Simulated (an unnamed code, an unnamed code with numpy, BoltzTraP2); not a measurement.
# CdSe (Cadmoselite): deformation potentials from strained cells, part 2 of 2

What does a small strain do to the gap and valleys of CdSe (Cadmoselite)?

unnamed code; DFT LDA, scalar-relativistic, plane waves, PAW; PAW set soft_1.

So far. Step 5 (Strained cell: uniform, -0.5 %): The pressure is -1.14 GPa.

The database entry behind the starting cell differs from later determinations by our own check (inner coordinate of an old entry), so it need not match the best structure at ambient conditions.

## (8) Strained cell: along z, +0.5 %

A stretch along z gives the potentials and stresses for that axis.

The cell differs from the one that the last finished run ended in (a 4.278 → 4.300 Å, c 7.020 → 7.055 Å; other edges change by under 0.2 %).

The input, input.yaml:

```yaml
crystal:
  lattice:
    - [4.2999998636, 0.0, 0.0]
    - [-2.1499999318, 3.7239091181, 0.0]
    - [0.0, 0.0, 7.0551]
  atoms:
    - { symbol: Cd, position: [0.3333333333, 0.6666666667, 0.0046570186] }
    - { symbol: Cd, position: [0.6666666667, 0.3333333333, 0.5046570186] }
    - { symbol: Se, position: [0.3333333333, 0.6666666667, 0.3803429814] }
    - { symbol: Se, position: [0.6666666667, 0.3333333333, 0.8803429814] }
kpoints:
  mp_grid: { grid: [9, 9, 4] }
hamiltonian:
  xc: lda
  pseudopotentials: { kind: paw, paw: { folder: soft_1 }, xc_functional: pbe }
scf:
  occupations: { method: gaussian, width: 0.01 }
  n_extra_bands: 8
output:
  forces: true
  stress: true
  eigenvalues: true
  eigenstates: { kpoints: [[0.0, 0.0, 0.0], [0.0, 0.0, 0.0]] }
  write_potential: true
  volumetric_format: npy
relax:
  adjacent_minimum: "off"
  f_tol: 0.002
  max_steps: 30
```

Launch:

```bash
$ dft run input.yaml --threads 4 --pin off --max-ram 9216MiB --backend cpu --events-out ev --progress --plain --runs-dir out
```

Numbers of over 12 decimals in the logs are rounded to 6 here.

Log:

```text
[...]
Crystal: 4 atoms, lattice volume = 112.972 Å³
Basis set: ecut = 420 eV, 2213 PW (Γ)
Bands: 44, of which v1, the nominal top of the filled ones, is band 36 counted from 1 (35 counted from 0)
Symmetry: 12 space group operations
[...]
k-points: 36 of 324 (time reversal used)
[...]
--- Relaxed structure (3 steps of the walk, 3 accepted, 0 SCFs on fresh bases) ---
  F+E_penalty+E_count = -27004.56692762 eV   max|allowed force component| = 3.133e-5 eV/Å
  atoms:
    - { symbol: Cd, position: [0.333333, 0.666667, 0.00514858] }
    - { symbol: Cd, position: [0.666667, 0.333333, 0.505149] }
    - { symbol: Se, position: [0.333333, 0.666667, 0.379851] }
    - { symbol: Se, position: [0.666667, 0.333333, 0.879851] }
[key lines of the parts left out:]
SCF converged after 4 iterations
Free energy (F): -27004.566928 eV
Fermi energy:    7.110562 eV
P = ⅓ Tr σ = -2.1408 GPa (-21.408 kbar)
```

The job ended after 16 s (4 threads of Arm Neoverse V1, shared host; peak memory 0.47 GiB).

From the run's Fermi level; bands 1 to 36 are filled. Levels at the listed points:

```
k1  k2  k3  band 34 (eV)  band 35 (eV)  band 36 (eV)  band 37 (eV)  band 38 (eV)  band 39 (eV)
 0   0   0       -0.2599       -0.1852       -0.1852         0.185         1.831         5.562
 0   0   0       -0.2599       -0.1852       -0.1852         0.185         1.831         5.562
```

## (9) Strained cell: along z, -0.5 %

The opposite sign, so that central differences cancel the even orders.

The cell differs from the one that the last finished run ended in (c 7.055 → 6.985 Å).

Edit input.yaml of step 8 so:

```diff
@@ -4,3 +4,3 @@
     - [-2.1499999318, 3.7239091181, 0.0]
-    - [0.0, 0.0, 7.0551]
+    - [0.0, 0.0, 6.9849]
   atoms:
```

Log:

```text
[...]
Crystal: 4 atoms, lattice volume = 111.848 Å³
Basis set: ecut = 420 eV, 2189 PW (Γ)
Bands: 44, of which v1, the nominal top of the filled ones, is band 36 counted from 1 (35 counted from 0)
Symmetry: 12 space group operations
[...]
k-points: 36 of 324 (time reversal used)
[...]
--- Relaxed structure (3 steps of the walk, 3 accepted, 0 SCFs on fresh bases) ---
  F+E_penalty+E_count = -27004.58017063 eV   max|allowed force component| = 4.820e-6 eV/Å
  atoms:
    - { symbol: Cd, position: [0.333333, 0.666667, 0.00414569] }
    - { symbol: Cd, position: [0.666667, 0.333333, 0.504146] }
    - { symbol: Se, position: [0.333333, 0.666667, 0.380854] }
    - { symbol: Se, position: [0.666667, 0.333333, 0.880854] }
[key lines of the parts left out:]
SCF converged after 4 iterations
Free energy (F): -27004.580171 eV
Fermi energy:    7.258814 eV
P = ⅓ Tr σ = -1.6500 GPa (-16.500 kbar)
```

Run time: 14 s. Hardware: 4 threads; peak memory 0.47 GiB.

From the run's Fermi level; bands 1 to 36 are filled. Levels at the listed points:

```
k1  k2  k3  band 34 (eV)  band 35 (eV)  band 36 (eV)  band 37 (eV)  band 38 (eV)  band 39 (eV)
 0   0   0       -0.2401       -0.2042       -0.2042         0.204         1.766         5.516
 0   0   0       -0.2401       -0.2042       -0.2042         0.204         1.766         5.516
```

## (10) Deformation potentials

Levels of different cells share no zero. Differences between bands need none; single edges are taken against the potential at the nuclei and a deep semicore band.

This step: DFT LDA, scalar-relativistic, plane waves, PAW; PAW set soft_1 (unnamed code with numpy post-processing).

Numbers from this step:

* modulus for uniform scaling (Voigt): 48.6 GPa
* conduction volume potential: -4.179 eV, from the deepest semicore band
* valence volume potential: -2.056 eV, from the deepest semicore band
* longitudinal constants: 72.8, 72.8, 82 GPa, along x, y and z of the run's Cartesian frame, ions relaxed
* bulk modulus: 48.6 GPa
* volume deformation potential of the gap: -2.123 eV, dE_gap/dlnV
* pressure coefficient of the gap: 43.6 meV/GPa

Central differences at +-0.005; hydro per unit volume strain; mean over a degenerate set; potential at the nuclei: smooth potential under a Gaussian of 0.2 Å, mean over atoms; neither reference gives absolute potentials; axial rows are left out, since a level close to the edge can cross it under strain. Deformation, by row:

```
strain        band  point  kx (Å⁻¹)  ky (Å⁻¹)  kz (Å⁻¹)  dE/d(strain), from the electrostatic potential at the nuclei (eV)  the same from the deepest semicore band (eV)  lowest branch less the mean (eV)  highest branch less the mean (eV)
 hydro  conduction      Γ         0         0         0                                                             -4.443                                        -4.179                                 -                                  -
 hydro     valence      Γ         0         0         0                                                              -2.32                                        -2.056                                 0                                  0
```

One per cent more volume, by uniform scaling, moves the gap of 0.39 eV by -21 meV.

## (11) What came out

| Item | Value |
| --- | --- |
| modulus for uniform scaling (Voigt) | 48.6 GPa |
| conduction volume potential | -4.179 eV, from the deepest semicore band |
| valence volume potential | -2.056 eV, from the deepest semicore band |
| longitudinal constants | 72.8, 72.8, 82 GPa, along x, y and z of the run's Cartesian frame, ions relaxed |
| bulk modulus | 48.6 GPa |
| volume deformation potential of the gap | -2.123 eV, dE_gap/dlnV |
| pressure coefficient of the gap | 43.6 meV/GPa |

The gap changes by -2.12 eV per unit of uniform volume strain, and by 44 meV per GPa of hydrostatic pressure. Uniform shrinking of the cell opens the gap. Differences between bands need no reference. Shifts of a single edge depend on the reference, and neither one used here is absolute. Spin–orbit coupling is left out, which can shift and split bands of the heavier elements. The cell is held at the given size, where this functional leaves a pressure of -1.9 GPa; gaps, masses and elastic constants belong to that cell. The PAW files were made for PBE, whichever functional acts on the valence electrons.

[Launcher and loader lines and one remark on files are left out of these logs.]

[Logs are printed without paths, hosts, clocks, repeated set-up lines and the standing remarks that a program may print on its own settings, such as how far it seeks lower states.]

[Hosts, paths, dates, database ids (printed as entryN), source tags and the programs' standing remarks are cut or masked in the printed files.]
